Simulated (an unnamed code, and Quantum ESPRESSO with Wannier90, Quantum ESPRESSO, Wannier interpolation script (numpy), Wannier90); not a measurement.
# SrHg in the unnamed code and in Quantum ESPRESSO with Wannier90

Aim: run one cell of SrHg through two programs and see how far the Hall conductivities agree.

Main program and level: unnamed code, and Quantum ESPRESSO with Wannier90; PBE, plane waves, spinors with spin–orbit coupling; Wannier interpolation.

This is a report of a sequence of runs, with most program output left out.

### Step 1. The starting structure

Symmetry: Pm-3m, No. 221, cubic system. The conventional cell has a = 3.955 Å, b = 3.955 Å, c = 3.955 Å, α = 90.00°, β = 90.00°, γ = 90.00°. Nearest to Sr lie 8 Hg at 3.43 Å. Nearest to Hg lie 8 Sr at 3.43 Å. Farther neighbours are not listed.

The cell is taken from the Crystallography Open Database. 

### Step 2. The state with spin–orbit coupling, the unnamed code

Without spin–orbit coupling the spin Hall conductivity of a non-magnetic crystal vanishes, so the run uses two-component states. It also sets the energy scale for the windows of the Wannier step. A path through the zone is solved too, as a test for the model.

input.yaml

```yaml
crystal:
  lattice:
    - [3.955, 0.0, 0.0]
    - [0.0, 3.955, 0.0]
    - [0.0, 0.0, 3.955]
  atoms:
    - { symbol: Sr, position: [0.5, 0.5, 0.5] }
    - { symbol: Hg, position: [0.0, 0.0, 0.0] }
kpoints:
  mp_grid: { grid: [5, 5, 5] }
  band_path:
    path:
      - [0.0, 0.0, 0.0]
      - [0.0, 0.5, 0.0]
      - [0.5, 0.5, 0.0]
      - [0.0, 0.0, 0.0]
      - [0.5, 0.5, 0.5]
      - [0.0, 0.5, 0.0]
    npoints: 15
scf:
  occupations: { method: fermi_dirac, width: 0.05 }
  n_extra_bands: 24
  max_iter: 120
hamiltonian:
  xc: pbe
magnetization:
  noncollinear: true
  spin_orbit: true
output:
  write_bands: true
  eigenvalues: true
checkpoint:
  write: ck
```

Launch:

```
> dft run input.yaml --threads 2 --pin off --max-ram 6144MiB --backend cpu --events-out ev --progress --plain --runs-dir out
```

Elapsed: 18 s, on 2 threads of Arm Neoverse V2, shared host; peak memory 0.51 GiB.

Numbers from this step:

- Fermi energy: 10.55 eV

The run, held to time reversal, converged; its Fermi energy lies at 10.55 eV on this program's zero.

### Step 3. Wannier functions

The dense sums are done on a tight-binding model made from this coarse mesh. The frozen window covers the Fermi energy, where the model has to be best; the outer window reaches high to give the trial orbitals states to project on.

Trial orbitals: Sr 5s, Sr 5p, Sr 4d, Hg 6s, Hg 6p and Hg 5d (36 spinor functions). The windows are counted from the Fermi energy of the run before: outer to 25.2 eV above it, frozen to 3.0 eV.

input.yaml, the sections that differ from step 2:

```yaml
kpoints:
  mp_grid: { grid: [5, 5, 5] }
checkpoint:
  read: ck
output:
  wannier:
    kmesh: [4, 4, 4]
    projections:
      - { species: Sr, l: s, shell: 5 }
      - { species: Sr, l: p, shell: 5 }
      - { species: Sr, l: d, shell: 4 }
      - { species: Hg, l: s, shell: 6 }
      - { species: Hg, l: p, shell: 6 }
      - { species: Hg, l: d, shell: 5 }
    seedname: w
    disentanglement: { window: [2.18, 35.8], frozen_window: [2.18, 13.55] }
# crystal, scf, hamiltonian, magnetization: as in step 2
```

Wall time 36 s (2 threads); peak memory 0.79 GiB.

The run wrote the overlaps, projections and energies for the next step.

### Step 4. Berry-phase sums

The spin Berry curvature peaks sharply where spin–orbit coupling splits states near the Fermi energy, so the sum is repeated on finer meshes, and a temperature smooths the occupation step.

A script picks the subspace from the projections, lowers the spread by a short descent, and takes spin and orbital operators from the orthonormalised projections. Pairs of states closer than 0.02 eV are damped in the spin and orbital sums (the key broadening serves the optics alone). Meshes are rounded to multiples of the Wannier mesh, and the results are averaged over the point group, which imposes its zeros and equalities. The tops of the windows are set anew from the energies on the Wannier mesh. The key l_leaves_out drops the listed p shells from the orbital operator. 

berry.in

```
seed = w
model = projections
fermi_energy = 10.55158
temperature = 100
threads = 2
electrons = 14
meshes = 24 24 24  52 52 52  80 80 80
reduce_mesh = true
outer_window = 2.18 35.67
frozen_window = 2.18 13.55
subspace_iterations = 15
spread_steps = 150
start = atomic
l_leaves_out = 2 5  # p shells of the metals
broadening = 0.2
bands_file = bands.tsv
path = 0 0 0  0 0.5 0  0.5 0.5 0  0 0 0  0.5 0.5 0.5  0 0.5 0
check_window = 1.5
```

Launch:

```
> python berry.py berry.in
```

It took 59 s on 2 threads; peak memory 0.33 GiB.

The model follows the run's bands within 1.5 eV of the Fermi energy to 18 meV r.m.s. and 61 meV at worst, inside the 50 and 400 meV that were set as limits.

On the meshes from coarse to fine the spin Hall component z:xy at 100 K reads -54, -55 and -54 (hbar/e) S/cm. The last step changes it by under 1 %, so at the Fermi energy the sum has settled for this model.

T = 100 K, mesh [80, 80, 80]. Table of spin Hall conductivity, z:xy = x:yz = y:zx by shift of the Fermi energy, zero at the neutral filling:

shift of the Fermi energy (eV), spin Hall conductivity, z:xy = x:yz = y:zx ((hbar/e) S/cm) and a bar from the least value:
```
    -1.50          2 ###############
    -1.35          4 ###############
    -1.20         24 ################
    -1.05         60 ####################
    -0.95         80 #####################
    -0.80         94 #######################
    -0.65         16 ################
    -0.50       -117 ####
    -0.35       -165 
    -0.20       -136 ##
    -0.05        -81 #######
     0.00        -54 ##########
     0.05        -20 #############
     0.20        126 #########################
     0.35        165 #############################
     0.50        178 ##############################
     0.65        177 ##############################
     0.80        162 #############################
     0.95        123 #########################
     1.05         82 ######################
     1.20         31 #################
     1.35          3 ###############
     1.50        -23 ############
```

### Step 5. SCF on spinors, Quantum ESPRESSO

The second program starts from the same cell.

scf.in

```
&control
  calculation = 'scf', prefix = 'w', outdir = './tmp', pseudo_dir = './pseudo'
/
&system
  ibrav = 0, nat = 2, ntyp = 2
  ecutwfc = 58
  occupations = 'smearing', smearing = 'fd', degauss = 0.003675
  nbnd = 55
  noncolin = .true., lspinorb = .true.
/
&electrons
  conv_thr = 1e-09, mixing_beta = 0.4, mixing_mode = 'plain', electron_maxstep = 100
/
CELL_PARAMETERS angstrom
 3.95500000 0.00000000 0.00000000
 0.00000000 3.95500000 0.00000000
 0.00000000 0.00000000 3.95500000
ATOMIC_SPECIES
 Sr 1.0 Sr.upf
 Hg 1.0 Hg.upf
ATOMIC_POSITIONS crystal
 Sr 0.50000000 0.50000000 0.50000000
 Hg 0.00000000 0.00000000 0.00000000
K_POINTS automatic
 5 5 5 0 0 0
```

Launch:

```
> OMP_NUM_THREADS=1 mpirun -n 2 pw.x -nk 2 -in scf.in > scf.out
```

This step gave:

```yaml
fermi_energy: 10.61 eV
```

The run, held to time reversal, converged; its Fermi energy lies at 10.61 eV on this program's zero.

### Step 6. Non-self-consistent run

This interface needs every point of a uniform mesh, without symmetry, and many empty states for the outer window.

nscf.in

```
&control
  calculation = 'nscf', prefix = 'w', outdir = './tmp', pseudo_dir = './pseudo', verbosity = 'low'
/
&system
  ibrav = 0, nat = 2, ntyp = 2
  ecutwfc = 58
  occupations = 'smearing', smearing = 'fd', degauss = 0.003675
  nbnd = 90
  noncolin = .true., lspinorb = .true.
  nosym = .true., noinv = .true.
/
&electrons
  conv_thr = 1e-09, mixing_beta = 0.4, mixing_mode = 'plain', electron_maxstep = 100, diago_full_acc = .true.
/
CELL_PARAMETERS angstrom
 3.95500000 0.00000000 0.00000000
 0.00000000 3.95500000 0.00000000
 0.00000000 0.00000000 3.95500000
ATOMIC_SPECIES
 Sr 1.0 Sr.upf
 Hg 1.0 Hg.upf
ATOMIC_POSITIONS crystal
 Sr 0.50000000 0.50000000 0.50000000
 Hg 0.00000000 0.00000000 0.00000000
K_POINTS crystal
64
 0.0000000000 0.0000000000 0.0000000000 0.01562500
 0.0000000000 0.0000000000 0.2500000000 0.01562500
 0.0000000000 0.0000000000 0.5000000000 0.01562500
 ... (the rest of the uniform mesh)
```

Launch:

```
> OMP_NUM_THREADS=1 mpirun -n 2 pw.x -nk 2 -in nscf.in > nscf.out
```

### Step 7. Overlaps, projections and spin matrices

Overlaps between neighbouring points give spreads and the position operator; the spin matrices serve the spin current.

pw2wan.in

```
&inputpp
  outdir = './tmp', prefix = 'w', seedname = 'w'
  write_mmn = .true., write_amn = .true., write_spn = .true., spn_formatted = .true.
/
```

Launch:

```
> OMP_NUM_THREADS=1 mpirun -n 2 pw2wannier90.x -in pw2wan.in > pw2wannier90.out
```

### Step 8. Wannier90

Wannier90 first disentangles the subspace, then fixes the gauge.

w.win

```
num_wann = 36
num_bands = 74
exclude_bands = 1-16
dis_win_max = 37.18
dis_froz_max = 13.61
dis_num_iter = 200
dis_conv_tol = 1e-7
dis_mix_ratio = 0.8
num_iter = 200
conv_tol = 1e-6
conv_window = 4
num_print_cycles = 50
guiding_centres = true
spinors = true
spn_formatted = true
write_u_matrices = true
begin projections
f=0.500000,0.500000,0.500000:s;p;d
f=0.000000,0.000000,0.000000:s;p;d
end projections
begin unit_cell_cart
ang
 3.95500000 0.00000000 0.00000000
 0.00000000 3.95500000 0.00000000
 0.00000000 0.00000000 3.95500000
end unit_cell_cart
begin atoms_frac
Sr 0.50000000 0.50000000 0.50000000
Hg 0.00000000 0.00000000 0.00000000
end atoms_frac
mp_grid = 4 4 4
begin kpoints
 0.0000000000 0.0000000000 0.0000000000
 0.0000000000 0.0000000000 0.2500000000
 0.0000000000 0.0000000000 0.5000000000
 ... (the rest of the uniform mesh)
end kpoints
```

Launch:

```
> OMP_NUM_THREADS=1 mpirun -n 2 wannier90.x w > wannier90.out
```

Read from the output:

| Quantity | Value |
| --- | --- |
| gauge-invariant spread | 42.28 Å² |
| diagonal spread | 0.001691 Å² |
| off-diagonal spread | 9.372 Å² |
| total spread | 51.65 Å² |

Interpolated by postw90 (geninterp) along a path through the zone, the model misses the run's bands near the Fermi energy by 24 meV r.m.s. (65 meV at most).

### Step 9. Interpolation on dense meshes

The same sums are made on Wannier90's model.

A script takes Wannier90's subspace and gauge as they are, with no iterations of its own, and reads the exact spin matrices. Pairs of states closer than 0.02 eV are damped in the spin and orbital sums (the key broadening serves the optics alone). Meshes are rounded to multiples of the Wannier mesh, and the results are averaged over the point group, which imposes its zeros and equalities. 

berry.in

```
seed = w
model = wannier90
reduce_mesh = true
fermi_energy = 10.61161
temperature = 100
threads = 2
electrons = 14
meshes = 24 24 24  52 52 52  80 80 80
outer_window = 2.19 37.18
frozen_window = 2.19 13.61
broadening = 0.2
```

Launch:

```
> python berry.py berry.in
```

It took 51 s on 2 threads; peak memory 0.35 GiB; 1.7 min of CPU time.

The model follows the run's bands within 1.5 eV of the Fermi energy to 24 meV r.m.s. and 65 meV at worst, inside the 50 and 400 meV that were set as limits.

On the meshes from coarse to fine the spin Hall component z:xy at 100 K reads -57, -59 and -58 (hbar/e) S/cm. The last step changes it by about 2 %, so at the Fermi energy the sum has settled for this model.

### Step 10. Side by side

Potentials: PAW in the unnamed code, norm-conserving in Quantum ESPRESSO. Cutoffs 420 and 789.1 eV, self-consistent meshes 5×5×5 and 5×5×5, smearing 0.05 and 0.05 eV.

```
                                              quantity  unnamed  Quantum ESPRESSO
                spin Hall conductivity ((hbar/e) S/cm)      -54               -58
miss along the path near the Fermi energy, r.m.s. (eV)  0.01804            0.0235
```

The runs together, line z:xy. The spin Hall conductivity, z:xy by shift of the Fermi energy, zero at the neutral filling; values in (hbar/e) S/cm:

```
shift of the Fermi energy (eV)  unnamed  Quantum ESPRESSO
                         -1.50     2.2               1.7
                         -1.40     3.1               2.7
                         -1.30     7.7               6.6
                         -1.20    23.5              20.6
                         -1.10    47.8              44.1
                         -1.00    70.9              67.6
                         -0.90    87.4              84.8
                         -0.80    93.7              94.1
                         -0.65    16.3              31.2
                         -0.55   -83.2             -72.5
                         -0.45    -142              -134
                         -0.35    -165              -164
                         -0.25    -149              -153
                         -0.15    -122              -126
                         -0.05   -81.3             -85.6
                          0.00   -54.5             -57.7
                          0.05   -20.1             -23.6
                          0.15    91.9              84.4
                          0.25     143               147
                          0.35     165               174
                          0.45     177               190
                          0.55     180               197
                          0.65     177               199
                          0.80     162               191
                          0.90     138               170
                          1.00     102               132
                          1.10    51.5              70.3
                          1.20    30.7              26.3
                          1.30      13              -5.4
                          1.40   -12.1             -30.4
                          1.50   -23.2               -22
```

### Step 11. By hand

The volume an atom is 30.93 Å³, and its cube root, d = 3.14 Å, serves as a length scale. One conductance quantum over that length gives (e²/h)/d = 3.874×10⁻⁵ S / 3.14×10⁻⁸ cm = 1234 S/cm. The computed -58 (ħ/e) × S/cm is -0.05 of that. For a sample with a resistivity of 50 μΩ cm (σ = 2×10⁴ S/cm, a value assumed for the example) the spin Hall angle, θ = (2e/ħ) σ_s/σ, would be 2 × -58/20000 = -0.58 %; authors who leave out the factor 2 quote half of that.

### Step 12. Outcome

| Property | Result |
| --- | --- |
| spin Hall conductivity, the unnamed code | -54 (hbar/e) S/cm |
| spin Hall conductivity, Quantum ESPRESSO | -58 (hbar/e) S/cm |

The spin Hall conductivities, -54 and -58, differ by 6.9 % of the larger. Over the scan the two curves (z:xy) lie furthest apart at a shift of 0.85 eV (152 against 184), which is 16 % of the larger curve's peak. Both models are summed by one script on like meshes, so this tests the states and the Wannier functions, not the sum. The spin operators differ too: projected for the unnamed code, exact for Quantum ESPRESSO. postw90, at 0 K, on coarse meshes and at the typed Fermi energy, gives a spin Hall component z:xy of -10.5 on 12×12×12; sums at 0 K on such meshes scatter, so these are rough checks. Only the intrinsic part is computed; wherever there are carriers, scattering adds side-jump and skew parts of either sign.

[Logs and program files are shortened in this print: banners, set-up blocks, solver, clock and traceback lines can be left out without a mark of their own.]

[Logs are printed without paths, hosts, clocks, repeated set-up lines and the standing remarks that a program may print on its own settings, such as how far it seeks lower states.]

[Hosts, paths, dates, database ids (printed as entryN), source tags and the programs' standing remarks are cut or masked in the printed files.]

[Where a cell is said to come from a database of computed structures, the database is the Materials Project.]

[Lattice constants of own cells that a recipe calls measured were typed without a cited source.]

[This study's Quantum ESPRESSO runs used version 7.5.]
